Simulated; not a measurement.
# Lattice dynamics of HfS2 (P-3m1)

Wanted: phonon frequencies of HfS2 (P-3m1) and what follows from them.

Program: an electronic-structure code. Level of theory: DFT PBEsol, scalar-relativistic, plane waves, PAW; PAW set soft_1. Results are calculated unless marked as measured.

This is a report of a sequence of runs, with most program output left out.

### 1. The starting structure

It takes space group P-3m1 (No. 164, trigonal). Conventional cell: a = 3.640 Å, b = 3.640 Å, c = 6.056 Å, α = 90.00°, β = 90.00°, γ = 120.00°. Nearest to Hf lie 6 S at 2.54 Å. S has 3 Hf at 2.54 Å nearest. Farther neighbours and most contacts between anions are not listed.

### 2. Bringing the structure to rest

The cell and atoms are relaxed, since residual forces and stress would shift the frequencies.

File input.yaml:

```yaml
crystal:
  lattice:
    - [3.63966418, 0.0, 0.0]
    - [-1.81983209, 3.1520416411, 0.0]
    - [0.0, 0.0, 6.05556247]
  atoms:
    - { symbol: Hf, position: [0.0, 0.0, 0.0] }
    - { symbol: S, position: [0.66666667, 0.33333333, 0.76395205] }
    - { symbol: S, position: [0.33333333, 0.66666667, 0.23604795] }
kpoints:
  mp_grid: { grid: [9, 9, 4] }
hamiltonian:
  xc: pbesol
  pseudopotentials: { kind: paw, paw: { folder: soft_1 }, xc_functional: pbe }
scf:
  occupations: { method: gaussian, width: 0.02 }
output:
  forces: true
  stress: true
  eigenvalues: true
  write_density: true
  write_potential: true
  elf: true
  volumetric_format: npy
relax:
  adjacent_minimum: "off"
  f_tol: 0.005
  max_steps: 80
  cell: { stress_tol: 0.05 }
```

Started as:

```sh
dft run input.yaml --threads 4 --pin off --max-ram 15360MiB --backend cpu --events-out ev --progress --plain --runs-dir out
```

Run time: 11 s. Hardware: 4 threads of Arm Neoverse V1, shared host; peak memory 0.41 GiB; 38 s of CPU time.

Step by step:

```tsv
step	energy less that of the first step (eV)	largest force component (eV/Å)	pressure (GPa)	volume (Å³)
1	0.0000	0.0113	-1.47	69.47
2	0.0011	0.1771	0.53	65.61
3	-0.0125	0.0144	-0.02	67.23
4	-0.0128	0.0019	-0.02	66.88
5	-0.0130	0.0055	0.00	66.52
6	-0.0130	0.0016	0.00	66.51
7*	-0.0124	0.0012	-0.01	66.51
```

Relaxation steps marked * repeat the geometry before them on a plane-wave basis chosen anew for their cell, so energy and pressure can jump there. Relaxation step 2 was tried and not accepted.

The run keeps the 12 symmetry operations that it works with, so distortions that break them were not tested.

```tsv
conventional cell, symmetrised	before	after	change
a (Å)	3.640	3.593	-1.3 %
b (Å)	3.640	3.593	-1.3 %
c (Å)	6.056	5.949	-1.8 %
volume (Å³/atom)	23.16	22.17	-4.3 %
```

The atoms that moved most (Å, as changes of fractional coordinates times the final cell):

```tsv
atom	dx	dy	dz	length
S2	0.000	0.000	-0.045	0.045
S3	0.000	0.000	0.045	0.045
```

Final coordinates:

```xyz
3
Lattice="3.5930 0.0000 0.0000 -1.7965 3.1116 0.0000 0.0000 0.0000 5.9486" Properties=species:S:1:pos:R:3 pbc="T T T"
Hf    0.0000    0.0000    0.0000
S     1.7965    1.0372    4.4993
S     0.0000    2.0744    1.4493
```

This step gave:

```
pressure           : -0.005704 GPa
gap on the k-mesh  : 0.9615 eV
volume per atom    : 22.17 Å³
direct gap on mesh : 1.822 eV
```

ELF in the ac plane at fractional y = 0.333, with atoms of S within 0.2 Å of it. It is the smooth field of the valence electrons, not physical close to the nuclei.

Ten even steps from '_' (0.01) to '@' (0.91), each cell a mean:
```
............--++**####**==::
..______..::++##%%%%%%%%**==
--..____::++##%%%%%%%%%%%%**
++::....==##@@%%**--==##@@%%
##--..::++%%@@##::____++%%@@
##--..::**%%@@##::____++%%@@
**--....++%%@@%%++::--##@@@@
++::__..==##@@@@@@%%@@@@@@%%
==..____::**%%@@@@@@@@@@@@##
..______..--**%%@@@@@@%%##==
____________..==**##**++--..
______________....::::..____
..::----..__________________
==**##**++--..____________..
**##%%%%##++::__________..--
##%%@@%%%%**--..________::++
%%%%@@@@%%##==..______..--++
%%%%@@%%%%##==..______..--++
####%%####**==..______..--++
==++++++====::..______..::--
::::::::::..................
....::..........::::::......
__........__..::======--....
```
Columns run along a (3.6 Å), rows up along c (5.9 Å). Atoms in or near the plane, at fractional coordinates: S at (0.67, 0.76).

Valence density in the ac plane at fractional y = 0.333, with atoms of S within 0.2 Å of it. It is the smooth field of the valence electrons, not physical close to the nuclei.

Ten even steps from '0' (0.0 e/Å³) to '9' (1.1 e/Å³), each cell a mean:
```
22322222222221
22222234555432
21111246888753
21111369989974
21011379735985
21001369624985
10001259878974
10000136999752
00000124566421
00000001222210
00000000000000
00000000000000
00000000000000
00000000000000
11111000000000
12222100000001
23432110000001
23443210000001
23443210000001
23432110000001
23332110000001
23432110000011
23332111111111
```
Columns run along a (3.6 Å), rows up along c (5.9 Å). Atoms in or near the plane, at fractional coordinates: S at (0.67, 0.76).

Electrostatic potential energy in the ac plane at fractional y = 0.333, with atoms of S within 0.2 Å of it. With pseudopotentials it is smooth inside the atoms' cores, unlike the true potential.

Values in eV, 23 rows by 14 columns, each cell a mean:
```
  3  -1  -3  -2   1   5   7   9   9   9   9   9   8   6
  5   2   1   1   4   6   7   6   4   2   3   5   7   7
  7   5   5   5   6   7   6  -2 -12 -18 -16  -6   3   7
  8   8   8   8   8   7   1 -19 -29 -30 -30 -24  -7   5
  9  10  11  10  10   7  -4 -28 -29 -25 -28 -29 -16   2
 10  12  12  12  11   7  -5 -30 -28 -21 -25 -30 -18   2
 11  13  13  13  12   9  -1 -23 -30 -29 -30 -27 -11   5
 12  13  14  14  13  11   6  -8 -21 -25 -24 -13   1   9
 13  14  14  14  13  12  10   5  -1  -5  -4   3   8  11
 14  14  14  14  14  14  13  11   9   8   9  10  12  13
 14  14  14  14  14  14  14  13  13  13  13  13  14  14
 14  14  14  14  14  14  14  14  14  14  14  14  14  14
 14  14  14  14  14  14  14  14  14  14  14  14  14  14
 13  13  13  13  13  13  14  14  14  14  14  14  14  14
 12  11  11  11  12  13  13  14  14  14  14  14  14  13
 11   9   9   9  10  12  13  14  14  14  14  14  13  12
 10   8   7   7   9  11  12  13  14  14  14  13  13  12
  9   7   6   6   8  10  12  13  13  13  13  13  12  11
  8   6   5   6   7   9  11  12  13  13  13  12  11  10
  7   5   4   5   6   8  10  11  12  12  12  12  11   9
  5   3   2   2   4   7   9  11  11  12  12  11  10   8
  3   0  -2  -1   2   5   8  10  11  12  11  10   9   7
  2  -2  -4  -3   1   4   7  10  11  11  11  10   9   6
```
Columns run along a (3.6 Å; values clipped at the 3rd and 97th percentile), rows up along c (5.9 Å). Atoms in or near the plane, at fractional coordinates: S at (0.67, 0.76).

In this step the volume went from 23.16 to 22.17 Å³/atom.

### 3. Relaxing to small forces for the phonons

Phonons need a cell at rest on their own settings, so the relaxation is repeated with tight tolerances on forces and stress on the k mesh and occupations of the first response run.

input.yaml, the sections that differ from step 2:

```yaml
crystal:
  lattice:
    - [3.5930115901, 0.0, 0.0]
    - [-1.796505795, 3.1116393131, 0.0]
    - [0.0, 0.0, 5.9486465202]
  atoms:
    - { symbol: Hf, position: [0.0, 0.0, 0.0] }
    - { symbol: S, position: [0.6666666667, 0.3333333333, 0.7563581211] }
    - { symbol: S, position: [0.3333333333, 0.6666666667, 0.2436418789] }
scf:
  occupations: { method: fixed }
relax:
  adjacent_minimum: "off"
  f_tol: 0.001
  max_steps: 60
  cell: { stress_tol: 0.01 }
# kpoints, hamiltonian, output: as in step 2
```

Wall time 6.1 s (4 threads); peak memory 0.4 GiB; 19 s of CPU time.

Little changed from the start: no atom moved by 0.005 Å and no cell edge by 0.1 %.

This step gave:

* pressure: -4.40e-4 GPa
* gap on the k-mesh: 0.9617 eV
* volume per atom: 22.16 Å³
* direct gap on mesh: 1.821 eV

Electrostatic potential energy in the ac plane at fractional y = 0.333, with atoms of S within 0.2 Å of it. With pseudopotentials it is smooth inside the atoms' cores, unlike the true potential.

Ten even steps from '0' (-30 eV) to '9' (14 eV), each cell a mean:
```
76667788888888
77677888777788
88778886423578
88888872000157
89999850010037
99999850021027
99999861000047
99999985211368
99999997655789
99999999888999
99999999999999
99999999999999
99999999999999
99999999999999
99999999999999
98889999999999
88888999999999
88888999999999
88788899999999
87778899999998
77777889999988
76667789999988
76566788999988
```
Columns run along a (3.6 Å; values clipped at the 3rd and 97th percentile), rows up along c (5.9 Å). Atoms in or near the plane, at fractional coordinates: S at (0.67, 0.76).

Valence density in the ac plane at fractional y = 0.333, with atoms of S within 0.2 Å of it. It is the smooth field of the valence electrons, not physical close to the nuclei.

Ten even steps from '0' (0.0 e/Å³) to '9' (1.1 e/Å³), each cell a mean:
```
22322222222221
22222234555432
21111246888753
21111369989974
21011379735985
21001369624985
10001259878974
10000136999752
00000124566421
00000001222210
00000000000000
00000000000000
00000000000000
00000000000000
11111000000000
12222100000001
23432110000001
23443210000001
23443210000001
23432110000001
23332110000001
23432110000011
23332111111111
```
Columns run along a (3.6 Å), rows up along c (5.9 Å). Atoms in or near the plane, at fractional coordinates: S at (0.67, 0.76).

ELF in the ac plane at fractional y = 0.333, with atoms of S within 0.2 Å of it. It is the smooth field of the valence electrons, not physical close to the nuclei.

Ten even steps from '_' (0.01) to '@' (0.91), each cell a mean:
```
............--++**####**==::
..______..::++##%%%%%%%%**==
--..____::++##%%%%%%%%%%%%**
++::....==##@@%%**--==##@@%%
##--..::++%%@@##::____++%%@@
##--..::**%%@@##::____++%%@@
**--....++%%@@%%++::--##@@@@
++::__..==##@@@@@@%%@@@@@@%%
==..____::**%%@@@@@@@@@@@@##
..______..--**%%@@@@@@%%##==
____________..==**##**++--..
______________....::::..____
..::----..__________________
==**##**++--..____________..
**##%%%%##++::__________..--
##%%@@%%%%**--..________::++
%%%%@@@@%%##==..______..--++
%%%%@@%%%%##==..______..--++
####%%####**==..______..--++
==++++++====::..______..::--
::::::::::..................
....::..........::::::......
__........__..::======--....
```
Columns run along a (3.6 Å), rows up along c (5.9 Å). Atoms in or near the plane, at fractional coordinates: S at (0.67, 0.76).

The largest force component left is 0.36 meV/Å and the pressure is 0.000 GPa, within the tolerances set. The cell now holds 22.16 Å³/atom.

### 4. Modes at Γ

The zone centre is the only wavevector solved here; it holds the modes that light can see, as far as symmetry allows. The response to a homogeneous field gives the Born charges and the dielectric tensor.

input.yaml, the sections that differ from step 3:

```yaml
crystal:
  lattice:
    - [3.5931522557, 0.0, 0.0]
    - [-1.7965761278, 3.1117611331, 0.0]
    - [0.0, 0.0, 5.9468138358]
  atoms:
    - { symbol: Hf, position: [0.0, 0.0, 0.0] }
    - { symbol: S, position: [0.6666666667, 0.3333333333, 0.7563176825] }
    - { symbol: S, position: [0.3333333333, 0.6666666667, 0.2436823175] }
output:
  eigenvalues: true
phonons:
  method: dfpt
  dielectric: true
  rigid_motions: translations
# kpoints, hamiltonian, scf: as in step 3
# relax: removed
```

Wall time 2 min (4 threads); peak memory 1.3 GiB.

Numbers from this step:

| Item | Value |
| --- | --- |
| sum-rule residual before enforcement | 5.86e-5 eV/Å² |
| miss of the charge sum rule | 0.004982 e |
| estimated error of the dielectric tensor | 0.03468 |
| estimated error of the Born charges | 0.05204 e |
| point group | -3m |
| highest optical mode at the zone centre (no LO-TO term) | 323.4 cm⁻¹ |
| lowest optical zone-centre mode | 150.0 cm⁻¹ |
| mean high-frequency dielectric constant | 9.015 |
| largest Born charge (third of the trace) | 5.145 e |
| mean static dielectric constant | 30.66 |
| top of the zone-centre spectrum with the field | 323.4 cm⁻¹ |

Without the LO-TO term. Patterns of degenerate modes are one choice out of their space. The modes at Γ (shares of kinetic energy by element, %):

```tsv
mode	frequency (cm⁻¹)	symmetry	Hf %	S %
1	0.0	acoustic	74	26
2	0.0	acoustic	74	26
3	0.0	acoustic	74	26
4	150.0	Eu	26	74
5	150.0	Eu	26	74
6	257.5	Eg	0	100
7	257.5	Eg	0	100
8	304.6	A2u	26	74
9	323.4	A1g	0	100
```

Displacements in mode 5 (150.0 cm⁻¹), the largest set to 1:
```
Hf1  0.00 -0.36  0.00
S2   0.00  1.00  0.00
S3   0.00  1.00  0.00
```

Displacements in mode 6 (257.5 cm⁻¹), the largest set to 1:
```
Hf1  0.00  0.00  0.00
S2  -0.49 -1.00  0.00
S3   0.49  1.00  0.00
```

Optical modes at the zone centre, without and with the macroscopic field of the longitudinal modes; each column is sorted by frequency, so a row need not hold one and the same mode. Modes with and without the field, by row:

```tsv
rank among optical modes	no field (cm⁻¹)	q along (1, 0, 0) (cm⁻¹)	q along (0, 0, 1) (cm⁻¹)
1	150	150	150
2	150	257.5	150
3	257.5	257.5	257.5
4	257.5	298.7	257.5
5	304.6	304.6	320.7
6	323.4	323.4	323.4
```

Born charge (rows field, columns displacement) (e), principal values of the symmetric part by kind of site:

```tsv
atom	atoms with these values	low	middle	high	mean
Hf1	1	1.85	6.79	6.79	5.15
S2	2	-3.40	-3.40	-0.92	-2.57
```

In full for S2:

```
-3.40  0.00  0.00
 0.00 -3.40  0.00
 0.00  0.00 -0.92
```

High-frequency dielectric tensor:

```
10.86  0.00  0.00
 0.00 10.86  0.00
 0.00  0.00  5.33
```

Static dielectric tensor (ions relaxed, fixed cell):

```
43.04  0.00  0.00
 0.00 43.04  0.00
 0.00  0.00  5.90
```

Transverse modes. Infrared lines, with heights relative to the strongest:

```tsv
position (cm⁻¹)	label	relative intensity
150	Eu	100
258	Eg	0.0
305	A2u	3.7
323	A1g	0.0
```

Before it was imposed, the acoustic sum rule was missed by 5.9e-5 eV/Å² and the charge sum rule by 0.0050 e. Small misses are needed for a sound result but don't prove that mesh and cutoff are converged. The lowest optical mode is real, 150 cm⁻¹.

The log warns of the k mesh: “the force constants stand on the 9×9×4 k-mesh, whose period is 12.00 times the interband length at k = (0.0000, 0.0000, 0.0000), direct gap 1.941 eV, under 14: take them and everything formed from them as unconverged”.

### 5. What came out

- space group after relaxation (within 0.01 Å): P-3m1
- volume per atom: 22.2 Å³
- gap on the k-mesh: 0.962 eV
- highest optical mode at the zone centre (no LO-TO term): 323 cm⁻¹
- top of the zone-centre spectrum with the field: 323 cm⁻¹
- lowest optical zone-centre mode: 150 cm⁻¹
- mean high-frequency dielectric constant: 9.02
- mean static dielectric constant: 30.7
- largest Born charge (third of the trace): 5.15 e
- imaginary modes at Γ (the only wavevector solved): none

What this shows: The structure is stable against zone-centre distortions, since no mode there is imaginary; other wavevectors were not solved, so zone-boundary instabilities are untested. Without the field, the optical modes at Γ span 150 to 323 cm⁻¹. No dispersion was computed. The highest mode in this list at Γ, 323.4 cm⁻¹, is mostly motion of S (100 % of the kinetic energy). The macroscopic field leaves the top of the zone-centre spectrum where it is. Lattice motion raises the mean dielectric constant from 9.015 to 30.66. The strongest infrared line is at 150 cm⁻¹. With the field response the log warns that the k mesh is coarse for the force constants too, so the frequencies may not be converged. Spin-orbit coupling is left out, which can matter for the heavy elements here. The PAW files were made for PBE and serve the other functionals too. These are harmonic frequencies at zero temperature: anharmonic shifts, linewidths and thermal expansion are left out.

[Logs are printed without paths, hosts, clocks, repeated set-up lines and the standing remarks that a program may print on its own settings, such as how far it seeks lower states.]

[Hosts, paths, dates, database ids (printed as entryN), source tags and the programs' standing remarks are cut or masked in the printed files.]
